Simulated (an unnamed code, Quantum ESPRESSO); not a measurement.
# K2Se (Fm-3m): a worked LO-TO splitting

Wanted: the LO mode of K2Se (Fm-3m) from the TO mode and the field response.

Method: DFT LDA, scalar-relativistic, plane waves, PseudoDojo norm-conserving pseudopotentials, in Quantum ESPRESSO 8.0 development, patched.

## Step 1: The relaxed structure

Symmetry: Fm-3m, No. 225, cubic system. The conventional cell has a = 7.451 Å, b = 7.451 Å, c = 7.451 Å, α = 90.00°, β = 90.00°, γ = 90.00°. Nearest to K lie 4 Se at 3.23 Å. Nearest to Se lie 8 K at 3.23 Å. Farther neighbours and most contacts between anions are not listed.

As a file:

```
CELL_PARAMETERS angstrom
-3.72555 0.00000 3.72555
0.00000 3.72555 3.72555
-3.72555 3.72555 0.00000
ATOMIC_POSITIONS crystal
K 0.75000 0.75000 0.75000
K 0.25000 0.25000 0.25000
Se 0.00000 0.00000 0.00000
```

This is the cell after its relaxation at this level of theory, not the database cell from which that began.

## Step 2: What the response run gave

A linear-response run on the relaxed cell, with the response to an electric field; only its zone-centre results are used. Cutoff 78 Ry, k mesh 6×6×6.

The log of the run:

```text
[banners, grids, parts of the stress and lines that vanish by symmetry left out]
Program PHONON v.8.0dev
     Dynamical matrices for q-points given in input
     (   1q-points):
[...]
Exchange-correlation= PW
                           (   1   4   0   0   0   0   0)
[...]
kinetic-energy cut-off    =      78.0000  Ry
     charge density cut-off    =     312.0000  Ry
     convergence threshold     =      1.0E-18
[...]
Exchange-correlation= PW
                           (   1   4   0   0   0   0   0)
[...]
q = (   0.0000000   0.0000000   0.0000000 )
     49 Sym.Ops. (with q -> -q+G )
     G cutoff =  783.4345  (  64767 G-vectors)     FFT grid: ( 60, 60, 60)
     number of k points=    16
[...]
Mode symmetry, O_h (m-3m)  point group:
[...]
Dielectric constant
[...]
End of electric fields calculation
          Dielectric constant in cartesian axis
          (       3.431127948       0.000000000      -0.000000000 )
          (       0.000000000       3.431127948      -0.000000000 )
          (      -0.000000000      -0.000000000       3.431127948 )
          Effective charges (d Force / dE) in cartesian axis without acoustic sum rule applied (asr)
           atom    1  K     Mean Z*:        0.93073
      Ex  (        0.93073        0.00000        0.00000 )
      Ey  (       -0.00000        0.93073        0.00000 )
      Ez  (        0.00000        0.00000        0.93073 )
           atom    2  K     Mean Z*:        0.93073
      Ex  (        0.93073        0.00000       -0.00000 )
      Ey  (        0.00000        0.93073       -0.00000 )
      Ez  (       -0.00000       -0.00000        0.93073 )
           atom    3  Se    Mean Z*:       -1.86102
      Ex  (       -1.86102       -0.00000       -0.00000 )
      Ey  (       -0.00000       -1.86102        0.00000 )
      Ez  (       -0.00000        0.00000       -1.86102 )
          Effective charges Sum: Mean:        0.00044
[...]
Effective charges (d Force / dE) in cartesian axis with asr applied:
           atom    1  K     Mean Z*:        0.93058
[...]
atom    2  K     Mean Z*:        0.93058
[...]
atom    3  Se    Mean Z*:       -1.86116
[...]
Dielectric constant from finite-differences
          (       3.431028454      -0.000000000      -0.000000000 )
          (      -0.000000000       3.431028454       0.000000000 )
          (      -0.000000000       0.000000000       3.431028454 )
[...]
(       0.000000000      -0.000000000       0.000000000 )
          (      -0.000000000      -0.000000000       0.000000000 )
[...]
(       0.000000000       0.000000000      -0.000000000 )
          (      -0.000000000      -0.000000000      -0.000000000 )
          (      -0.000000000      -0.000000000      -0.000000000 )
          (      -0.000000000      -0.000000000      -0.000000000 )
          (       0.000000000      -0.000000000       0.000000000 )
[...]
Representation #   1 modes #   1   2   3
[...]
End of self-consistent calculation
     Convergence has been achieved
     Representation #   2 modes #   4   5   6
[...]
End of self-consistent calculation
     Convergence has been achieved
     Representation #   3 modes #   7   8   9
[...]
End of self-consistent calculation
     Convergence has been achieved
[...]
Dielectric constant in cartesian axis
          (       3.431127948       0.000000000      -0.000000000 )
          (       0.000000000       3.431127948      -0.000000000 )
          (      -0.000000000      -0.000000000       3.431127948 )
          Effective charges (d Force / dE) in cartesian axis without acoustic sum rule applied (asr)
           atom    1  K     Mean Z*:        0.93073
      Ex  (        0.93073        0.00000        0.00000 )
      Ey  (       -0.00000        0.93073        0.00000 )
      Ez  (        0.00000        0.00000        0.93073 )
           atom    2  K     Mean Z*:        0.93073
      Ex  (        0.93073        0.00000       -0.00000 )
      Ey  (        0.00000        0.93073       -0.00000 )
      Ez  (       -0.00000       -0.00000        0.93073 )
           atom    3  Se    Mean Z*:       -1.86102
      Ex  (       -1.86102       -0.00000       -0.00000 )
      Ey  (       -0.00000       -1.86102        0.00000 )
      Ez  (       -0.00000        0.00000       -1.86102 )
          Effective charges Sum: Mean:        0.00044
[...]
Effective charges (d Force / dE) in cartesian axis with asr applied:
           atom    1  K     Mean Z*:        0.93058
[...]
atom    2  K     Mean Z*:        0.93058
[...]
atom    3  Se    Mean Z*:       -1.86116
[...]
q = (    0.000000000   0.000000000   0.000000000 )
[...]
freq (    1) =       0.028149 [THz] =       0.938966 [cm-1]
     freq (    2) =       0.028149 [THz] =       0.938966 [cm-1]
     freq (    3) =       0.028149 [THz] =       0.938966 [cm-1]
     freq (    4) =       3.818826 [THz] =     127.382331 [cm-1]
     freq (    5) =       3.818826 [THz] =     127.382331 [cm-1]
     freq (    6) =       3.818826 [THz] =     127.382331 [cm-1]
     freq (    7) =       4.001779 [THz] =     133.484985 [cm-1]
     freq (    8) =       4.001779 [THz] =     133.484985 [cm-1]
     freq (    9) =       4.001779 [THz] =     133.484985 [cm-1]
[...]
Mode symmetry, O_h (m-3m)  point group:
     freq (   1-   3) =          0.9  [cm-1]   --> T_1u G_15  G_4- I
     freq (   4-   6) =        127.4  [cm-1]   --> T_2g G_25' G_5+ R
     freq (   7-   9) =        133.5  [cm-1]   --> T_1u G_15  G_4- I

   JOB DONE.
```

```tsv
quantity	value
cell volume Ω (Å³)	103.419
mass of K (u)	39.098
mass of Se (u)	78.971
Born charge of K, raw (e)	0.931
Born charge of Se, raw (e)	-1.861
ε∞	3.431
ω(TO) after the sum rule (cm⁻¹)	133.5
```

## Step 3: The calculation

The charges must sum to zero over the cell; taking off their mean, 0.000 e, leaves Z* = -1.861 e on Se. In the polar mode Se moves against the two K, so the reduced mass is μ = 78.97 × 78.20 / 157.17 = 39.291 u.

A longitudinal wave builds up a field that adds to the restoring force: ω(LO)² = ω(TO)² + 4π Z*² / (μ Ω ε∞), in Hartree atomic units. With μ = 71623 electron masses and Ω = 697.91 bohr³ the second term is 2.5379e-07 Ha², or 12225 cm⁻² (1 Ha = 219474.6 cm⁻¹).

So ω(LO) = √(17817 + 12225) = 173.3 cm⁻¹, and by the Lyddane-Sachs-Teller relation ε₀ = ε∞ (ω(LO)/ω(TO))² = 5.79.

## Step 4: Check against the program

The analysis program adds the same non-analytic term to the full matrix, here for q along (1 0 0).

The log of the run:

```text
[banners, grids, parts of the stress and lines that vanish by symmetry left out]
[banner, memory and clock lines left out]
Program DYNMAT v.8.0dev

     Reading Dynamical Matrix from file g.dyn
     ...Force constants read
     ...epsilon and Z* read
     ...Raman cross sections read

     Polarizability (A^3 units)
     multiply by 0.552371 for Clausius-Mossotti correction (not under assume_isolated = 'mt')
        20.007743    0.000000   -0.000000
         0.000000   20.007743   -0.000000
        -0.000000   -0.000000   20.007743

     IR activities are in (D/A)^2/amu units
     Raman activities are in A^4/amu units
     multiply Raman by 0.093095 for Clausius-Mossotti correction (not under assume_isolated = 'mt')

# mode   [cm-1]    [THz]      IR          Raman   depol.fact
    1     -0.00   -0.0000    0.0000         0.0000    0.4870
    2     -0.00   -0.0000    0.0000         0.0000    0.7204
[...]
8    133.48    4.0017    2.0340         0.0000    0.7411
    9    173.33    5.1963    2.0340         0.0000    0.6473

[end of the log left out, with the tail of the file of modes that dynmat.x writes under the same name]
```

ε₀ comes from the program's run without a direction of q.

```tsv
quantity	by hand	program
ω(LO) (cm⁻¹)	173.3	173.3
ε₀	5.79	5.79
```

## Step 5: Summary of results

| Quantity | Value |
| --- | --- |
| TO mode | 133.5 cm⁻¹ |
| LO mode | 173.3 cm⁻¹ |
| static dielectric constant | 5.785 |

What this shows: The LO mode of K2Se (Fm-3m) lies at 173 cm⁻¹, 40 cm⁻¹ above the TO mode; the formula meets the program within 0.1 cm⁻¹, as it must for a cubic crystal with one polar mode. ω(LO)² − ω(TO)² goes with Z*²/ε∞: an error of 5 % in ε∞ would move the LO mode by 1.7 cm⁻¹, and semilocal functionals tend to overestimate ε∞. These are harmonic values at zero temperature, at the volume of this functional, for the structure held cubic; stability elsewhere in the zone is no part of this calculation.

Wall times in the study that this comes from, which may hold more runs than are used here (LDA, K2Se, 3 atoms, k-mesh 6×6×6, cutoff 78 Ry), on shared hosts:

| program | run | hardware | runs | wall time |
| --- | --- | --- | --- | --- |
| Quantum ESPRESSO's pw.x | SCF | 8 MPI ranks of Arm Neoverse V1 | 1 | 11 s |
| Quantum ESPRESSO's ph.x | phonons by linear response | 8 MPI ranks of Arm Neoverse V1 | 1 | 14 min |
| Quantum ESPRESSO's dynmat.x | zone-centre modes, IR and Raman | 1 thread of Arm Neoverse V1 | 2 | 0.45 to 0.46 s each |

Each time is that of one step. Some steps read the files of earlier runs, which need not all be listed here.

[Host names and launcher messages were left out of these logs when they were recorded.]

[Logs are printed without paths, hosts, clocks, repeated set-up lines and the standing remarks that a program may print on its own settings, such as how far it seeks lower states.]

[Hosts, paths, dates, database ids (printed as entryN), source tags and the programs' standing remarks are cut or masked in the printed files.]
